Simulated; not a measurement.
# Sharvin conductance of Ni (Fm-3m)

Wanted: the ballistic conductance of Ni (Fm-3m) along low-index directions, as a figure of merit for narrow wires.

Main program and level: unnamed code; plane-wave DFT, PBE, PAW files; ballistic transport by layer matching (Landauer), zero bias.

Most raw output is cut from this account.

## Step 1: Starting point

Symmetry: Fm-3m, No. 225, cubic system. Conventional cell: a = 3.524 Å, b = 3.524 Å, c = 3.524 Å, α = 90.00°, β = 90.00°, γ = 90.00°. Nearest to Ni lie 12 Ni at 2.49 Å.

As a file:

```cif
data_structure
_symmetry_space_group_name_H-M 'P 1'
_symmetry_Int_Tables_number 1
_cell_length_a 2.4918
_cell_length_b 2.4918
_cell_length_c 2.4918
_cell_angle_alpha 60.000
_cell_angle_beta 60.000
_cell_angle_gamma 60.000
_cell_volume 10.94
loop_
_atom_site_label
_atom_site_type_symbol
_atom_site_fract_x
_atom_site_fract_y
_atom_site_fract_z
_atom_site_occupancy
Ni1 Ni 0.00000 0.00000 0.00000 1
```

## Step 2: Ground state

A single point of the primitive cell comes first: the pressure and the density of states show where the cell and the Fermi level stand, and the states by energy give velocity sums over the whole Fermi surface.

input.yaml

```yaml
crystal:
  lattice:
    - [0.0, 1.761935, 1.761935]
    - [1.761935, 0.0, 1.761935]
    - [1.761935, 1.761935, 0.0]
  atoms:
    - { symbol: Ni, position: [0.0, 0.0, 0.0] }
hamiltonian:
  xc: pbe
scf:
  occupations: { method: methfessel_paxton, width: 0.1 }
kpoints:
  mp_grid: { grid: [20, 20, 20] }
output:
  states_by_energy: { minimum_broadening: 0.025 }
  dos: { projected: false, e_range: [-8, 6], de: 0.05 }
  forces: true
  stress: true
  write_potential: true
  write_density: true
  volumetric_format: npy
  elf: true
```

On the command line:

```bash
$ dft run input.yaml --threads 2 --pin off --max-ram 4096MiB --backend cpu --events-out ev --progress --plain --runs-dir out
```

The job ended after 54 s (2 threads of Intel Xeon 6975P-C (Granite Rapids), shared host; peak memory 0.96 GiB).

This run has no spin polarisation, although Ni can carry a moment.

Numbers from this step:

```yaml
free_energy: -5839.6609 eV
energy_at_zero_smearing: -5839.6604 eV
fermi_energy: 17.85 eV
pressure: -2.272 GPa
```

The density of states has structure finer than the step of the table below, so its rows give means over 0.5 eV, whole bins alone (the curve runs from -8 to 6 eV). Peaks (eV: height): -3.25: 2.03, -1.65: 3.56, -0.80: 2.93, -0.05: 5.23.

Cut short of the highest computed levels, where the bands run out. The density of states by energy, zero at the Fermi level; means over each step:

| energy (eV) | density of states (states/eV a cell) |
| --- | --- |
| -7.5 | 0.0873 |
| -7.0 | 0.108 |
| -6.5 | 0.132 |
| -6.0 | 0.161 |
| -5.5 | 0.203 |
| -5.0 | 0.280 |
| -4.5 | 0.545 |
| -4.0 | 1.04 |
| -3.5 | 1.59 |
| -3.0 | 1.70 |
| -2.5 | 1.94 |
| -2.0 | 2.68 |
| -1.5 | 2.62 |
| -1.0 | 2.44 |
| -0.5 | 2.45 |
| 0.0 | 2.97 |
| 0.5 | 0.387 |
| 1.0 | 0.338 |
| 1.5 | 0.311 |
| 2.0 | 0.291 |
| 2.5 | 0.278 |
| 3.0 | 0.262 |
| 3.5 | 0.239 |
| 4.0 | 0.214 |
| 4.5 | 0.189 |
| 5.0 | 0.159 |
| 5.5 | 0.132 |

Electrostatic potential energy in the ac plane of the conventional cell at fractional y = 0.000, with atoms of Ni within 0.2 Å of it. With pseudopotentials it is smooth inside the atoms' cores, unlike the true potential.

Ten even steps from '0' (-56 eV) to '9' (21 eV), each cell a mean:
```
01479999998620
23589999999742
56899999999876
88999877789998
99998543468999
99986310147999
99985200037999
99986200147999
99997422358999
99998765689999
77899988899987
34689999999854
01479999998631
00379999998520
```
Columns run along a (3.5 Å; values clipped at the 3rd and 97th percentile), rows up along c (3.5 Å), edges of the conventional cell, whose origin can differ from the input's. Atoms in or near the plane, at fractional coordinates: Ni at (0.00, 0.00), Ni at (0.50, 0.50).

ELF in the ac plane of the conventional cell at fractional y = 0.000, with atoms of Ni within 0.2 Å of it. It is the smooth field of the valence electrons, not physical close to the nuclei.

Ten even steps from '_' (0.18) to '@' (0.66), each cell a mean:
```
%%++::______......____..--**
==--..____..____..______::--
..______..________________..
______..____________________
____..____..::--::__________
....______--++**++::____....
....____..==%%@@**--______..
....____..--**%%++::______..
__..______::--==--..____..__
____________....______..____
____________________..______
--::______________..____..::
**++::____........______--++
@@**--______......____..==%%
```
Columns run along a (3.5 Å), rows up along c (3.5 Å), edges of the conventional cell, whose origin can differ from the input's. Atoms in or near the plane, at fractional coordinates: Ni at (0.00, 0.00), Ni at (0.50, 0.50).

Valence density in the ac plane of the conventional cell at fractional y = 0.000, with atoms of Ni within 0.2 Å of it. It is the smooth field of the valence electrons, not physical close to the nuclei.

Ten steps, logarithmic in the rise over the least value, from '0' (0 e/Å³) to '9' (51 e/Å³), each cell a mean:
```
97420000000268
65310000000146
32100000000012
10000122110000
00001345421000
00002578741000
00013699852000
00002689742000
00001466531000
00000123210000
21100001000012
54210000000134
87410000000257
98520000001369
```
Columns run along a (3.5 Å), rows up along c (3.5 Å), edges of the conventional cell, whose origin can differ from the input's. Atoms in or near the plane, at fractional coordinates: Ni at (0.00, 0.00), Ni at (0.50, 0.50).

The pressure of -2.3 GPa shows that this functional would shrink the cell, by an amount that the stiffness sets; the lattice is kept as given.

## Step 3: Current along the normal of (100)

The cell is set up so that its first two vectors span the (100) plane. A perfect crystal passes every channel, so the count of right-moving states at the Fermi level is the result. The mesh across the current, 34×34, is finer than the density's, because channels open and close sharply across the zone. Energies from -0.27 to 0.27 eV in steps of 0.036 eV cover the slope of the Fermi function at 300 K, so the program can form a conductance.

System of this step: Ni. Symmetry: Fm-3m, No. 225, cubic system. The conventional cell has a = 3.524 Å, b = 3.524 Å, c = 3.524 Å, α = 90.00°, β = 90.00°, γ = 90.00°. Nearest to Ni lie 12 Ni at 2.49 Å. built on the (1 0 0) plane.

input.yaml

```yaml
crystal:
  lattice:
    - [2.491752373, 0.0, 0.0]
    - [0.0, 2.491752373, 0.0]
    - [0.0, 0.0, 3.52387]
  atoms:
    - { symbol: Ni, position: [0.0, 0.0, 0.0] }
    - { symbol: Ni, position: [0.5, 0.5, 0.5] }
hamiltonian:
  xc: pbe
scf:
  occupations: { method: methfessel_paxton, width: 0.1 }
kpoints:
  mp_grid: { grid: [16, 16, 11] }
output:
  transmission:
    leads: [[0, 0]]
    kmesh: [34, 34]
    e_range: [-0.27, 0.27]
    de: 0.036
```

The job ended after 49 s (2 threads; peak memory 0.43 GiB).

This step gave:

```
free energy                                : -11679.3166 eV
energy at zero smearing                    : -11679.3153 eV
Fermi energy                               : 17.86 eV
cell area                                  : 6.209 Å²
ballistic conductance of the lead          : 2.32e15 S/m²
estimated errors of the lead's conductance : 0, 2.2, 0.3 % (band edges, k-mesh, distance from neutral)
lead conductance per cell                  : 1.855 G₀
```

Per spin. The open channels, zone mean, lead by energy, zero at the Fermi level:

| energy (eV) | open channels, zone mean, lead |
| --- | --- |
| -0.270 | 2.14 |
| -0.234 | 2.20 |
| -0.198 | 2.23 |
| -0.162 | 2.30 |
| -0.126 | 2.40 |
| -0.090 | 2.43 |
| -0.054 | 2.32 |
| -0.018 | 2.11 |
| 0.018 | 1.68 |
| 0.054 | 1.37 |
| 0.090 | 1.19 |
| 0.126 | 1.08 |
| 0.162 | 0.897 |
| 0.198 | 0.724 |
| 0.234 | 0.724 |
| 0.270 | 0.745 |

Open channels over k1 and k2. At -0.0180 eV from the Fermi level (the log's summary may quote the solved energy on the other side of it).

Ten even steps from '_' (0.00) to '@' (4.00), each cell a mean:
```
++==::::::####@@@@@@@@%%%%%%****%%**%%****%%%%%%@@@@@@@@####::::::==
..::::::--########@@::......____%%@@%%____......::@@########--::::::
::--##==::----------::......----%%%%%%----......::----------::==##--
%%######::++++==++++++==::::::--######--::::::==++++++==++++::######
@@@@%%##::================--==##########==--================::##%%@@
@@@@@@##::++++++++++++++++++++++######++++++++++++++++++++++::##@@@@
@@@@##____--++++++++++++++++++++++++++++++++++++++++++++++--____##@@
@@@@==____::::==========================================::::____==@@
##@@::__::::::::**++++++++++++++++++++++++++++++++++**::::::::__::@@
==@@..::**----####++============++++++============++####----**::..@@
++**%%@@@@##########++++++++++++##@@##++++++++++++##########@@@@%%**
++@@--**%%++++####**++++++++++++******++++++++++++**####++++%%**--@@
++@@____==::::--##++============++++++============++##--::::==____@@
@@@@==____::::--======================================--::::____==@@
@@@@++____::==============================================::____++@@
@@@@@@==..======================******======================..==@@@@
@@@@@@##::++++++++++++++++==**##########**==++++++++++++++++::##@@@@
@@%%####::==============--::::==######==::::--==============::####%%
==++##**::==========--::....----%%%%%%----....::--==========::**##++
__..==::::++++++++**________::::@@@@@@::::________**++++++++::::==..
==--::::==####%%@@@@@@******::::**%%**::::******@@@@@@%%####==::::--
%%====____++@@@@@@@@@@@@@@@@******==******@@@@@@@@@@@@@@@@++____====
```
Columns: k1 (b1) from -0.5 to 0.471; rows upwards: k2 (b2) from -0.5 to 0.471.

K parallel (0, 0); listed up to 1.5 Å⁻¹. The Im kz of the slowest decaying states by energy, zero at the Fermi level:

| energy (eV) | decay 1 (Å⁻¹) | decay 2 (Å⁻¹) | decay 3 (Å⁻¹) | decay 4 (Å⁻¹) |
| --- | --- | --- | --- | --- |
| -0.270 | 0.547 | 0.879 | - | - |
| -0.234 | 0.566 | 0.886 | - | - |
| -0.198 | 0.584 | 0.894 | - | - |
| -0.162 | 0.601 | 0.901 | - | - |
| -0.126 | 0.618 | 0.909 | - | - |
| -0.090 | 0.634 | 0.916 | - | - |
| -0.054 | 0.649 | 0.923 | - | - |
| -0.018 | 0.664 | 0.930 | - | - |
| 0.018 | 0.244 | 0.679 | 0.937 | - |
| 0.054 | 0.344 | 0.693 | 0.944 | - |
| 0.090 | 0.419 | 0.707 | 0.950 | - |
| 0.126 | 0.480 | 0.721 | 0.957 | - |
| 0.162 | 0.533 | 0.734 | 0.963 | - |
| 0.198 | 0.0868 | 0.580 | 0.747 | 0.970 |
| 0.234 | 0.154 | 0.622 | 0.759 | 0.976 |
| 0.270 | 0.199 | 0.661 | 0.772 | 0.982 |

The program's largest error estimate for it is 2.2 %, from the k-mesh.

By hand: G/A = G0 N/A = 7.748×10⁻⁵ S × 1.855 / 6.209×10⁻²⁰ m² = 2.32×10¹⁵ S/m², with N the thermal mean of the channels per spin.

## Step 4: Current along the normal of (110)

The cell is set up so that its first two vectors span the (110) plane. A perfect crystal passes every channel, so the count of right-moving states at the Fermi level is the result.

System of this step: Ni. Symmetry: Fm-3m, No. 225, cubic system. Conventional cell: a = 3.524 Å, b = 3.524 Å, c = 3.524 Å, α = 90.00°, β = 90.00°, γ = 90.00°. Nearest to Ni lie 12 Ni at 2.49 Å. built on the (1 1 0) plane.

input.yaml

```yaml
crystal:
  lattice:
    - [2.491752373, 0.0, 0.0]
    - [0.0, 3.52387, 0.0]
    - [0.0, 0.0, 4.983504746]
  atoms:
    - { symbol: Ni, position: [0.0, 0.0, 0.0] }
    - { symbol: Ni, position: [0.5, 0.5, 0.25] }
    - { symbol: Ni, position: [0.0, 0.0, 0.5] }
    - { symbol: Ni, position: [0.5, 0.5, 0.75] }
hamiltonian:
  xc: pbe
scf:
  occupations: { method: methfessel_paxton, width: 0.1 }
kpoints:
  mp_grid: { grid: [16, 11, 8] }
output:
  transmission:
    leads: [[0, 0]]
    kmesh: [34, 24]
    e_range: [-0.27, 0.27]
    de: 0.036
```

It took 4.6 min on 2 threads; peak memory 0.63 GiB.

Numbers from this step:

- free energy: -23358.6333 eV
- energy at zero smearing: -23358.6306 eV
- cell area: 8.781 Å²
- ballistic conductance of the lead: 2.30e15 S/m²
- estimated errors of the lead's conductance: 0, 1.6, 0.2 % (band edges, k-mesh, distance from neutral)
- lead conductance per cell: 2.610 G₀

Per spin. Open channels, zone mean, lead against energy, zero at the Fermi level:

| energy (eV) | open channels, zone mean, lead |
| --- | --- |
| -0.270 | 2.91 |
| -0.234 | 2.98 |
| -0.198 | 3.10 |
| -0.162 | 3.20 |
| -0.126 | 3.25 |
| -0.090 | 3.33 |
| -0.054 | 3.20 |
| -0.018 | 2.89 |
| 0.018 | 2.41 |
| 0.054 | 1.96 |
| 0.090 | 1.69 |
| 0.126 | 1.61 |
| 0.162 | 1.40 |
| 0.198 | 1.02 |
| 0.234 | 1.03 |
| 0.270 | 1.05 |

Open channels over k1 and k2. At -0.0180 eV from the Fermi level (the log's summary may quote the solved energy on the other side of it).

Ten even steps from '0' (0.00) to '9' (6.00):
```
6865531111133666696666331111135568
9866633311116666666666611113336668
9936663333655563666365556333366639
3963666666665513666315566666666369
3363566666666315666513666666665363
3333556666663335565533366666655333
3336355666633366555663336666553633
3336355566333333353333333665553633
3336355553333333555333333355553633
3336355555333333555333333555553633
6663355555333333555333333555553366
9666355555333333565333333555553666
6663355555333333555333333555553366
3336355555333333555333333555553633
3336355553333333555333333355553633
3336355566333333353333333665553633
3336355666633366555663336666553633
3333556666663335565533366666655333
3363566666666315666513666666665363
3963666666665513666315566666666369
9936663333655563666365556333366639
9866633311116666666666611113336668
6865531111133666696666331111135568
6663300003333366666663333300003366
```
Columns: k1 (b1) from -0.5 to 0.471; rows upwards: k2 (b2) from -0.5 to 0.458.

K parallel (0, 0); listed up to 1.5 Å⁻¹. The Im kz of the slowest decaying states by energy, zero at the Fermi level:

| energy (eV) | decay 1 (Å⁻¹) | decay 2 (Å⁻¹) | decay 3 (Å⁻¹) | decay 4 (Å⁻¹) |
| --- | --- | --- | --- | --- |
| -0.270 | 0.626 | 0.672 | 0.878 | 1.27 |
| -0.234 | 0.644 | 0.676 | 0.885 | 1.28 |
| -0.198 | 0.661 | 0.680 | 0.891 | 1.29 |
| -0.162 | 0.678 | 0.683 | 0.898 | 1.29 |
| -0.126 | 0.687 | 0.694 | 0.904 | 1.30 |
| -0.090 | 0.691 | 0.709 | 0.910 | 1.31 |
| -0.054 | 0.695 | 0.723 | 0.916 | 1.32 |
| -0.018 | 0.698 | 0.736 | 0.922 | 1.33 |
| 0.018 | 0.137 | 0.702 | 0.750 | 0.927 |
| 0.054 | 0.193 | 0.706 | 0.762 | 0.933 |
| 0.090 | 0.235 | 0.709 | 0.774 | 0.938 |
| 0.126 | 0.270 | 0.713 | 0.786 | 0.944 |
| 0.162 | 0.301 | 0.717 | 0.797 | 0.949 |
| 0.198 | 0.0369 | 0.156 | 0.327 | 0.721 |
| 0.234 | 0.0652 | 0.278 | 0.351 | 0.724 |
| 0.270 | 0.0837 | 0.361 | 0.374 | 0.728 |

The ballistic conductance of the lead is 2.3e15 S/m², 0.54 % under the 2.3e15 S/m² of the last finished run, within the error estimates, leads' steps apart, of 2.2 and 1.6 %.

## Step 5: Current along the normal of (111)

The cell is set up so that its first two vectors span the (111) plane. A perfect crystal passes every channel, so the count of right-moving states at the Fermi level is the result.

System of this step: Ni. The structure is cubic, space group Fm-3m (No. 225). The conventional cell has a = 3.524 Å, b = 3.524 Å, c = 3.524 Å, α = 90.00°, β = 90.00°, γ = 90.00°. Nearest to Ni lie 12 Ni at 2.49 Å. built on the (1 1 1) plane.

input.yaml

```yaml
crystal:
  lattice:
    - [2.491752373, 0.0, 0.0]
    - [-1.2458761865, 2.157920855, 0.0]
    - [0.0, 0.0, 6.1035218793]
  atoms:
    - { symbol: Ni, position: [0.0, 0.0, 0.0] }
    - { symbol: Ni, position: [0.3333333333, 0.6666666667, 0.3333333333] }
    - { symbol: Ni, position: [0.6666666667, 0.3333333333, 0.6666666667] }
hamiltonian:
  xc: pbe
scf:
  occupations: { method: methfessel_paxton, width: 0.1 }
kpoints:
  mp_grid: { grid: [18, 18, 7] }
output:
  transmission:
    leads: [[0, 0]]
    kmesh: [38, 38]
    e_range: [-0.27, 0.27]
    de: 0.036
```

The job ended after 82 s (2 threads; peak memory 0.49 GiB).

Numbers from this step:

* free energy: -17518.9810 eV
* energy at zero smearing: -17518.9797 eV
* cell area: 5.377 Å²
* estimated errors of the lead's conductance: 0, 2.3, 0.3 % (band edges, k-mesh, distance from neutral)
* lead conductance per cell: 1.598 G₀

Per spin. Table of open channels, zone mean, lead by energy, zero at the Fermi level:

| energy (eV) | open channels, zone mean, lead |
| --- | --- |
| -0.270 | 1.73 |
| -0.234 | 1.70 |
| -0.198 | 1.81 |
| -0.162 | 1.89 |
| -0.126 | 1.93 |
| -0.090 | 1.98 |
| -0.054 | 1.96 |
| -0.018 | 1.78 |
| 0.018 | 1.44 |
| 0.054 | 1.20 |
| 0.090 | 1.01 |
| 0.126 | 0.875 |
| 0.162 | 0.771 |
| 0.198 | 0.588 |
| 0.234 | 0.630 |
| 0.270 | 0.596 |

Open channels over k1 and k2. At -0.0180 eV from the Fermi level (the log's summary may quote the solved energy on the other side of it).

Ten even steps from '_' (0.14) to '@' (2.97), each cell a mean:
```
**%%##++**********##******++##%%%%##++++++++****##++++++++##
****##**==++++++%%##**++++==**%%****++------****==++------++
****==**%%################%%##%%++++****==--**++::--++==--++
****++**##******++------++******##********++**++::__--++++**
++****==@@******++--------++******##**++****++**========##**
--**@@==%%++++******==----++**************%%====****++++**++
**##@@==%%----==******------******==----****@@****++------++
******--%%--------==****==--++**++--------++**++******==--++
****++==@@++----------++**++****++----------**##**++****++**
****--**%%**++++++==----++******++----==++++****%%**==++**%%
**%%%%##%%******************************************%%##@@##
**%%##++++####********++++++********++++++**********##**++##
********++++####++----------++******++----------==**@@++++**
**++--++****++++**----------++**++--++**==----------%%==****
**++----++**********==----++****++----++****==------%%++##**
++++======++**++%%##**++==++******==----++****++====%%++@@**
--**##++++++##====##**++##********==------++********%%==##**
**##**--::..::##**********%%##****++--------********@@++****
**++==**--..::**++==****++==**####%%%%******%%%%%%####++++**
**++----++++--**++----++**++**##**++++==++**++==++++++**++**
**++------++####++------++**%%@@++==****##%%%%****++++++%%%%
**##**********--++********##****##**********--++********##**
```
Columns: k1 (b1) from -0.5 to 0.474; rows upwards: k2 (b2) from -0.5 to 0.474.

K parallel (0, 0); listed up to 1.5 Å⁻¹. Table of Im kz of the slowest decaying states by energy, zero at the Fermi level:

| energy (eV) | decay 1 (Å⁻¹) | decay 2 (Å⁻¹) | decay 3 (Å⁻¹) | decay 4 (Å⁻¹) |
| --- | --- | --- | --- | --- |
| -0.270 | 0.737 | 0.889 | - | - |
| -0.234 | 0.756 | 0.895 | - | - |
| -0.198 | 0.0346 | 0.774 | 0.902 | - |
| -0.162 | 0.0573 | 0.791 | 0.908 | - |
| -0.126 | 0.0730 | 0.808 | 0.914 | - |
| -0.090 | 0.0855 | 0.824 | 0.920 | - |
| -0.054 | 0.0962 | 0.839 | 0.926 | - |
| -0.018 | 0.106 | 0.853 | 0.932 | - |
| 0.018 | 0.114 | 0.114 | 0.867 | 0.937 |
| 0.054 | 0.122 | 0.187 | 0.881 | 0.943 |
| 0.090 | 0.129 | 0.238 | 0.894 | 0.948 |
| 0.126 | 0.135 | 0.278 | 0.906 | 0.954 |
| 0.162 | 0.142 | 0.313 | 0.918 | 0.959 |
| 0.198 | 0.147 | 0.343 | 0.930 | 0.964 |
| 0.234 | 0.153 | 0.371 | 0.941 | 0.969 |
| 0.270 | 0.158 | 0.396 | 0.952 | 0.974 |

The ballistic conductance of the lead is 2.3e15 S/m², 0.0087 % under the 2.3e15 S/m² of the last finished run, within the error estimates, leads' steps apart, of 1.6 and 2.3 %.

(Continued in part 2 of 2.)

[Logs are printed without paths, hosts, clocks, repeated set-up lines and the standing remarks that a program may print on its own settings, such as how far it seeks lower states.]

[Hosts, paths, dates, database ids (printed as entryN), source tags and the programs' standing remarks are cut or masked in the printed files.]
